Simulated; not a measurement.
# ZnSe (Stilleite): a band-gap study from PBE to G0W0 at the band limit

Aim: a best estimate of the quasiparticle gap of ZnSe (Stilleite), with each correction and its cost laid out.

Main program and level: unnamed code; density functionals, hybrids, G0W0, plane waves, PAW.

**The experiments to reproduce.**

- Gap 2.695 ± 0.003 eV: excitonic gap from free-exciton PL, not corrected for exciton binding; photoluminescence; 300 K; bulk crystal (Bridgman-grown crystal, polished and etched) (“Alloy Disordering Effects on the Thermal Conductivity and Energy Gap Temperature Dependence of Cd1−xZnxSe Ternary Crystals Grown by the Bridgman Method”, 2023, pmc:10253836).

Report form: the programs' logs are mostly left out.

In doubt: masses and optical values from hybrid runs of this build are listed as unsure (step 14), which bears on the screening that GW takes from such a start.

## Step 1: Set-up

Symmetry: F-43m, No. 216, cubic system. The conventional cell has a = 5.668 Å, b = 5.668 Å, c = 5.668 Å, α = 90.00°, β = 90.00°, γ = 90.00°. Zn has 4 Se at 2.45 Å nearest. Se has 4 Zn at 2.45 Å nearest. Farther neighbours and most contacts between anions are not listed.

The cell and positions come from the Crystallography Open Database and are kept as given unless a step says otherwise. The default PAW set here is soft_2. Its files were made with PBE.

## Step 2: PBE bands

The cheap functional maps the bands first; the places of the edges decide which points the dearer methods must see.

This step: DFT, PBE, plane waves, PAW.

input.yaml

```yaml
crystal:
  lattice:
    - [0.0, 2.8338, 2.8338]
    - [2.8338, 0.0, 2.8338]
    - [2.8338, 2.8338, 0.0]
  atoms:
    - { symbol: Zn, position: [0.0, 0.0, 0.0] }
    - { symbol: Se, position: [0.25, 0.25, 0.25] }
kpoints:
  mp_grid: { grid: [8, 8, 8] }
  band_path:
    path:
      - [[0.0, 0.0, 0.0], [-0.5, -0.5, 0.0], [-0.375, -0.375, 0.25]]
      - [[-0.375, 0.0, 0.375], [0.0, 0.0, 0.0], [0.0, 0.0, 0.5], [-0.5, -0.25, 0.25], [-0.5, -0.5, 0.0]]
    npoints: 10
hamiltonian:
  xc: pbe
scf:
  occupations: { method: fermi_dirac, width: 0.02 }
  n_extra_bands: 4
output:
  eigenvalues: true
  write_density: true
  write_potential: true
  elf: true
  volumetric_format: npy
```

On the command line:

```console
dft run input.yaml --threads 3 --pin off --max-ram 92160MiB --backend cuda --events-out ev --progress --plain --runs-dir out --devices 1 --max-vram 13GiB
```

Run time: 6.8 s. Hardware: 1 × NVIDIA H100 80GB HBM3 (shared by 6 runs) with 3 threads of AMD EPYC 7R13 (Zen 3), shared host; peak memory 0.91 GiB; 4.1 s of CPU time.

This step gave:

```
filled bands         : 14
gap                  : 1.288 eV
valence top at       : Γ
conduction bottom at : Γ
least direct gap     : 1.288 eV
```

The gap is direct, at Γ.

The electronic bands at the labelled points (eV, zero at the top of the highest nominally filled band):

```
    point  band 11  band 12  band 13  band 14  band 15  band 16  band 17  band 18
        Γ    -6.17     0.00     0.00     0.00     1.29     5.81     5.81     5.81
  halfway    -6.14    -2.88    -1.25    -1.25     3.93     4.03     8.03     8.03
        X    -5.99    -4.75    -2.18    -2.18     2.99     3.47    10.73    11.25
  halfway    -5.95    -4.74    -2.56    -2.08     3.26     4.06     9.96    10.51
        U    -5.90    -4.71    -3.08    -1.79     3.59     5.60     9.05     9.27
jump to K    -5.90    -4.71    -3.08    -1.79     3.59     5.60     9.05     9.27
  halfway    -6.15    -3.33    -1.74    -0.50     3.79     5.96     6.66     6.69
        Γ    -6.17     0.00     0.00     0.00     1.29     5.81     5.81     5.81
  halfway    -6.17    -3.04    -0.48    -0.48     2.75     6.44     6.44     6.56
        L    -6.01    -5.23    -0.87    -0.87     2.55     6.39     6.39     8.57
  halfway    -5.96    -4.89    -2.41    -1.46     4.23     5.55     7.41     8.67
        W    -5.87    -4.68    -2.76    -2.66     5.48     5.55     6.97     7.71
  halfway    -5.93    -4.72    -2.48    -2.44     3.88     4.29     9.22     9.30
        X    -5.99    -4.75    -2.18    -2.18     2.99     3.47    10.73    11.25
```

Electrostatic potential energy in the ac plane of a cell with a along [110], b along [-110] and c along [001] of the cube at fractional y = 0.000, with atoms of Zn and Se within 0.2 Å of it. With pseudopotentials it is smooth inside the atoms' cores, unlike the true potential.

Values in eV, 8 rows by 16 columns, each cell a mean:
```
-26 -11   4  -1  -3   3  -3 -23 -26 -11   4  -1  -3   3  -3 -23
  4   6  -7  -5  -3 -10   4   5   4   6  -7  -5  -3 -10   4   5
 11   9  -4  -8  -6  -9   7  11  11   9  -4  -8  -6  -9   7  11
 12  11   9   4   3   7  11  11  12  11   9   4   3   7  11  11
 12  11  11  11  11  11  11  12  12  11  11  11  11  11  11  12
 10  11  11  11  11  11  11  11  10  11  11  11  11  11  11  11
 -2   5  10  11  11  10   7   0  -2   5  10  11  11  10   7   0
-29 -15   6  10  10   8  -6 -27 -29 -15   6  10  10   8  -6 -27
```
Columns run along a (8.0 Å; values clipped at the 3rd and 97th percentile), rows up along c (5.7 Å), edges of the conventional cell, whose origin can differ from the input's. Atoms in or near the plane, at fractional coordinates: Zn at (0.50, 0.00), Zn at (0.00, 0.00), Se at (0.75, 0.75), Se at (0.25, 0.75).

ELF in the ac plane of a cell with a along [110], b along [-110] and c along [001] of the cube at fractional y = 0.000, with atoms of Zn and Se within 0.2 Å of it. It is the smooth field of the valence electrons, not physical close to the nuclei.

Ten even steps from '_' (0.00) to '@' (0.80), each cell a mean:
```
____::++%%%%%%##--..______::++%%%%%%##--..__
..::==%%@@@@@@@@**::....::==%%@@@@@@@@**::..
::--##@@%%++##@@@@==::::--##@@%%++##@@@@==::
::==%%@@**::==%%@@**::::==%%@@**::==%%@@**::
..--##@@%%++**@@%%++....--##@@%%++**@@%%++..
__::**%%@@@@@@@@##--____::**%%@@@@@@@@##--__
____--**%%%%%%##==..______--**%%%%%%##==..__
______::==++++--..__________::==++++--..____
________......________________......________
____________________________________________
....________________......________________..
::....__________......::....__________......
::::::..______....::::::::::..______....::::
__..::..........::::____..::..........::::__
____::::==++==--::..______::::==++==--::..__
```
Columns run along a (8.0 Å), rows up along c (5.7 Å), edges of the conventional cell, whose origin can differ from the input's. Atoms in or near the plane, at fractional coordinates: Zn at (0.50, 0.00), Zn at (0.00, 0.00), Se at (0.75, 0.75), Se at (0.25, 0.75).

## Step 3: LDA

A second semilocal functional shows how much of the gap hangs on that choice alone.

This step: DFT, LDA, plane waves, PAW.

input.yaml

```yaml
crystal:
  lattice:
    - [0.0, 2.8338, 2.8338]
    - [2.8338, 0.0, 2.8338]
    - [2.8338, 2.8338, 0.0]
  atoms:
    - { symbol: Zn, position: [0.0, 0.0, 0.0] }
    - { symbol: Se, position: [0.25, 0.25, 0.25] }
kpoints:
  mp_grid: { grid: [8, 8, 8] }
  band_path:
    path:
      - [0.0, 0.0, 0.0]
      - [-0.5, -0.5, 0.0]
      - [-0.375, -0.375, 0.25]
      - [-0.375, 0.0, 0.375]
      - [0.0, 0.0, 0.5]
      - [-0.5, -0.25, 0.25]
    npoints: 1
hamiltonian:
  xc: lda
scf:
  occupations: { method: fixed }
  n_extra_bands: 4
output:
  eigenvalues: true
```

The job ended after 4.3 s (1 × NVIDIA H100 80GB HBM3 (shared by 6 runs) with 3 threads; peak memory 0.88 GiB; 4.4 s of CPU time).

Numbers from this step:

| Property | Result |
| --- | --- |
| gap | 1.032 eV |
| valence top at | Γ |
| conduction bottom at | Γ |
| least direct gap | 1.032 eV |

The gap stands −0.26 eV against PBE.

## Step 4: PBE+SOC

The many-body steps leave out spin-orbit coupling, so its effect is taken from a two-component run, with twice the bands.

This step: DFT, PBE with spin-orbit coupling, plane waves, PAW.

input.yaml: that of step 3 with these lines changed.

```diff
@@ -20,6 +20,9 @@
 hamiltonian:
-  xc: lda
+  xc: pbe
 scf:
-  occupations: { method: fixed }
-  n_extra_bands: 4
+  occupations: { method: fermi_dirac, width: 0.02 }
+  n_extra_bands: 8
+magnetization:
+  noncollinear: true
+  spin_orbit: true
 output:
```

The job ended after 11 s (1 × NVIDIA H100 80GB HBM3 (shared by 6 runs) with 3 threads; peak memory 1 GiB).

This step gave:

- gap: 1.163 eV
- valence top at: Γ
- conduction bottom at: Γ
- least direct gap: 1.163 eV

The gap stands −0.12 eV against PBE.

## Step 5: r2SCAN

r2SCAN sits between gradient functionals and hybrids in what it does to gaps, at little more than semilocal cost.

This step: DFT, r2SCAN, plane waves, PAW.

input.yaml: that of step 4 with these lines changed.

```diff
@@ -20,9 +20,6 @@
 hamiltonian:
-  xc: pbe
+  xc: r2scan
 scf:
-  occupations: { method: fermi_dirac, width: 0.02 }
-  n_extra_bands: 8
-magnetization:
-  noncollinear: true
-  spin_orbit: true
+  occupations: { method: fixed }
+  n_extra_bands: 4
 output:
```

Run time: 11 s. Hardware: 1 × NVIDIA H100 80GB HBM3 (shared by 6 runs) with 3 threads; peak memory 0.93 GiB.

This step gave:

```
gap                  : 1.863 eV
valence top at       : Γ
conduction bottom at : Γ
least direct gap     : 1.863 eV
```

The gap stands +0.58 eV against PBE.

## Step 6: HSE06

The screened hybrid is the usual rung above semilocal functionals: a quarter of exact exchange, cut off beyond a few ångström.

This step: DFT, HSE06, plane waves, PAW.

input.yaml: that of step 5 with these lines changed.

```diff
@@ -9,3 +9,3 @@
 kpoints:
-  mp_grid: { grid: [8, 8, 8] }
+  mp_grid: { grid: [4, 4, 4] }
   band_path:
@@ -20,3 +20,3 @@
 hamiltonian:
-  xc: r2scan
+  xc: hse06
 scf:
```

The job ended after 18 s (1 × NVIDIA H100 80GB HBM3 (shared by 6 runs) with 3 threads; peak memory 1 GiB; 18 s of CPU time).

Numbers from this step:

```yaml
gap: 2.437 eV
valence_top_at: Γ
conduction_bottom_at: Γ
least_direct_gap: 2.437 eV
```

The gap stands +1.15 eV against PBE.

## Step 7: PBE0

PBE0 differs from HSE06 by long-range exchange, so the pair shows what that tail is worth.

This step: DFT, PBE0, plane waves, PAW.

input.yaml: that of step 6 with these lines changed.

```diff
@@ -20,3 +20,3 @@
 hamiltonian:
-  xc: hse06
+  xc: pbe0
 scf:
```

It took 16 s on 1 × NVIDIA H100 80GB HBM3 (shared by 6 runs) with 3 threads; peak memory 1 GiB.

This step gave:

| Property | Result |
| --- | --- |
| gap | 3.099 eV |
| valence top at | Γ |
| conduction bottom at | Γ |
| least direct gap | 3.099 eV |

The gap stands +1.81 eV against PBE.

## Step 8: DDH-PBE0

Here the share of exact exchange is set once to one over ε∞ of the semilocal ground state, the screening that GW applies at long range.

This step: DFT, dielectric-dependent PBE0 (fraction 1/eps_inf of PBE), plane waves, PAW.

input.yaml: that of step 7 with these lines changed.

```diff
@@ -8,2 +8,3 @@
     - { symbol: Se, position: [0.25, 0.25, 0.25] }
+  host: atoms
 kpoints:
@@ -20,3 +21,6 @@
 hamiltonian:
-  xc: pbe0
+  xc:
+    exchange: pbe
+    correlation: pbe
+    exx: { coeff: inverse_dielectric }
 scf:
@@ -26 +30,5 @@
   eigenvalues: true
+  write_density: true
+  write_potential: true
+  elf: true
+  volumetric_format: npy
```

The job ended after 23 s (1 × NVIDIA H100 80GB HBM3 (shared by 6 runs) with 3 threads; peak memory 1.1 GiB).

Numbers from this step:

* gap: 2.265 eV
* valence top at: Γ
* conduction bottom at: Γ
* least direct gap: 2.265 eV
* exact-exchange fraction: 0.1376

The gap stands +0.98 eV against PBE; the share of exchange is 0.138, one over an ε∞ of 7.3.

## Step 9: Dielectric tensor

ε∞ sets how strongly the crystal screens. Perturbation theory gives it with local fields and without a sum over empty bands.

This step: dielectric response by perturbation theory, PBE, plane waves, PAW.

input.yaml

```yaml
crystal:
  lattice:
    - [0.0, 2.8338, 2.8338]
    - [2.8338, 0.0, 2.8338]
    - [2.8338, 2.8338, 0.0]
  atoms:
    - { symbol: Zn, position: [0.0, 0.0, 0.0] }
    - { symbol: Se, position: [0.25, 0.25, 0.25] }
kpoints:
  mp_grid: { grid: [6, 6, 6] }
hamiltonian:
  xc: pbe
scf:
  occupations: { method: fixed }
dielectric: {}
```

Run time: 22 s. Hardware: 1 × NVIDIA H100 80GB HBM3 (shared by 6 runs) with 3 threads; peak memory 1.2 GiB; 30 s of CPU time.

Numbers from this step:

| Item | Value |
| --- | --- |
| stated error of ε∞ | 0.019 |

One over ε∞ averages 0.14, under the quarter of exact exchange in PBE0, which by this rule of thumb may open the gap too far.

High-frequency dielectric tensor:

```
7.27 0.00 0.00
0.00 7.27 0.00
0.00 0.00 7.27
```

## Step 10: G0W0, 6×6×6 mesh, 48 empty bands, screening to 60 eV

G0W0 replaces the xc potential by the self-energy, built once from these orbitals. Only a window of levels is corrected, while the sums run over the empty bands that the input names.

This step: G0W0 on PBE, plane waves, PAW.

input.yaml: that of step 9 with these lines changed.

```diff
@@ -14,2 +14,7 @@
   occupations: { method: fixed }
-dielectric: {}
+gw:
+  n_empty_bands: 48
+  ecut_chi: 60
+  qp_bands: [v2, c2]
+  qp_kpoints: band_edges
+  screening: { model: contour_deformation }
```

Wall time 10 s (1 × NVIDIA H100 80GB HBM3 (shared by 6 runs) with 3 threads); peak memory 1 GiB.

This step gave:

```
bands summed                                 : 62
RPA ε∞ on this mesh (eigenvalues)            : 8.505, 8.505, 8.505
plane waves in the screening matrix          : 59
G0W0 gap on the mesh                         : 2.444 eV
k of the valence top                         : 0, 0, 0
k of the conduction bottom                   : 0, 0, 0
starting gap on the mesh                     : 1.287 eV
least direct G0W0 gap on the computed points : 2.444 eV
```

The gap on the mesh goes from 1.29 eV to 2.44 eV, a correction of +1.16 eV. Between the two edge states, bare exchange in place of the xc potential would open the gap by 6.94 eV, and correlation takes back 5.79 eV.

## Step 11: G0W0, 6×6×6 mesh, 135 empty bands, screening to 120 eV

Another rung: the empty bands reach about as high as the screening cutoff, so the two stay in balance.

input.yaml: that of step 10 with these lines changed.

```diff
@@ -15,4 +15,4 @@
 gw:
-  n_empty_bands: 48
-  ecut_chi: 60
+  n_empty_bands: 135
+  ecut_chi: 120
   qp_bands: [v2, c2]
```

The job ended after 19 s (1 × NVIDIA H100 80GB HBM3 (shared by 6 runs) with 3 threads; peak memory 1.1 GiB).

This step gave:

```
bands summed                                 : 149
RPA ε∞ on this mesh (eigenvalues)            : 8.519, 8.519, 8.519
plane waves in the screening matrix          : 137
G0W0 gap on the mesh                         : 2.374 eV
k of the valence top                         : 0, 0, 0
k of the conduction bottom                   : 0, 0, 0
starting gap on the mesh                     : 1.287 eV
least direct G0W0 gap on the computed points : 2.374 eV
```

Against the run with 6×6×6 mesh, 48 empty bands, screening to 60 eV, the gap moves by −0.07 eV.

## Step 12: G0W0, 6×6×6 mesh, 292 empty bands, screening to 200 eV

input.yaml: that of step 11 with these lines changed.

```diff
@@ -15,4 +15,4 @@
 gw:
-  n_empty_bands: 135
-  ecut_chi: 120
+  n_empty_bands: 292
+  ecut_chi: 200.0
   qp_bands: [v2, c2]
```

It took 34 s on 1 × NVIDIA H100 80GB HBM3 (shared by 6 runs) with 3 threads; peak memory 1.4 GiB.

Numbers from this step:

| Property | Result |
| --- | --- |
| bands summed | 306 |
| RPA ε∞ on this mesh (eigenvalues) | 8.526, 8.526, 8.526 |
| plane waves in the screening matrix | 283 |
| q-points in the mesh | 216 |
| G0W0 gap on the mesh | 2.337 eV |
| k of the valence top | 0, 0, 0 |
| k of the conduction bottom | 0, 0, 0 |
| starting gap on the mesh | 1.287 eV |
| Z at the valence top | 0.7634 |
| Z at the conduction bottom | 0.7922 |
| least direct G0W0 gap on the computed points | 2.337 eV |

Against the run with 6×6×6 mesh, 135 empty bands, screening to 120 eV, the gap moves by −0.04 eV.

Limits: finite bands, cutoff and mesh; no spin-orbit coupling. v1 is the top filled band, c1 the lowest empty one. The levels before and after the correction (eV, zero at the valence-band top of each column):

```
           conduction bottom  valence top
Kohn-Sham               1.29         0.00
     G0W0               2.34         0.00
```

```
             level  occupation  energy (eV)
Kohn-Sham  Γ v2-v1           2        0.000
Kohn-Sham     Γ c1           0        1.287
Kohn-Sham     Γ c2           0        5.808
     G0W0  Γ v2-v1           2        0.000
     G0W0     Γ c1           0        2.337
     G0W0     Γ c2           0        6.907
```

The parts of the quasiparticle energy at the two band edges (eV; QP = start + Σx + Σc − Vxc):

```
      run               edge  start      Σx     Σc     Vxc     Z    QP
 62 bands        valence top   6.78  -21.80   2.41  -18.87  0.77  6.27
 62 bands  conduction bottom   8.07   -9.78  -3.38  -13.80  0.79  8.71
149 bands        valence top   6.78  -21.80   2.15  -18.87  0.76  6.01
149 bands  conduction bottom   8.07   -9.78  -3.71  -13.80  0.79  8.38
306 bands        valence top   6.78  -21.80   1.99  -18.87  0.76  5.85
306 bands  conduction bottom   8.07   -9.78  -3.90  -13.80  0.79  8.19
```

## Step 13: G0W0@PBE, 4×4×4 mesh, 135 empty bands, screening to 120 eV

Only the mesh changes. It samples the long-range screening, which converges on its own terms. Bands and cutoff differ from the step before, so it is read against an earlier run that matches them.

input.yaml, the sections that differ from step 12:

```yaml
kpoints:
  mp_grid: { grid: [4, 4, 4] }
gw:
  n_empty_bands: 135
  ecut_chi: 120
  qp_bands: [v2, c2]
  qp_kpoints: band_edges
  screening: { model: contour_deformation }
# crystal, hamiltonian, scf: as in step 12
```

Elapsed: 11 s, on 1 × NVIDIA H100 80GB HBM3 (shared by 6 runs) with 3 threads; peak memory 1.1 GiB; 19 s of CPU time.

This step gave:

```
bands summed                                 : 149
RPA ε∞ on this mesh (eigenvalues)            : 13.63, 13.63, 13.63
plane waves in the screening matrix          : 137
G0W0 gap on the mesh                         : 2.292 eV
k of the valence top                         : 0, 0, 0
k of the conduction bottom                   : 0, 0, 0
starting gap on the mesh                     : 1.276 eV
least direct G0W0 gap on the computed points : 2.292 eV
```

Against the run with 6×6×6 mesh, 135 empty bands, screening to 120 eV, the gap moves by −0.08 eV.

## Step 14: G0W0@HSE06, 6×6×6 mesh, 135 empty bands, screening to 120 eV

One-shot GW remembers its start. Another functional's orbitals and levels show by how much.

This step: G0W0 on HSE06, plane waves, PAW.

input.yaml: that of step 13 with these lines changed.

```diff
@@ -9,5 +9,5 @@
 kpoints:
-  mp_grid: { grid: [4, 4, 4] }
+  mp_grid: { grid: [6, 6, 6] }
 hamiltonian:
-  xc: pbe
+  xc: hse06
 scf:
```

It took 38 s on 1 × NVIDIA H100 80GB HBM3 (shared by 6 runs) with 3 threads; peak memory 1.4 GiB; 52 s of CPU time.

Numbers from this step:

- bands summed: 149
- RPA ε∞ on this mesh (eigenvalues): 5.502, 5.502, 5.502
- plane waves in the screening matrix: 137
- G0W0 gap on the mesh: 2.943 eV
- k of the valence top: 0, 0, 0
- k of the conduction bottom: 0, 0, 0
- starting gap on the mesh: 2.415 eV
- least direct G0W0 gap on the computed points: 2.943 eV

Against the run with 6×6×6 mesh, 135 empty bands, screening to 120 eV on PBE, the gap moves by +0.57 eV, while the start moved by +1.13 eV.

(Continued in part 2 of 2.)

[Paths, hosts, dates, memory and timing lines, banners, echoed tables and standing remarks are left out of the program output.]

[Logs are printed without paths, hosts, clocks, repeated set-up lines and the standing remarks that a program may print on its own settings, such as how far it seeks lower states.]

[Runs of the session that timed out or met a known fault of the program may be left out.]

[Cells called generated may have been cut or substituted from an entry of the Crystallography Open Database or the Materials Project.]

[Hosts, paths, dates, database ids (printed as entryN), source tags and the programs' standing remarks are cut or masked in the printed files.]
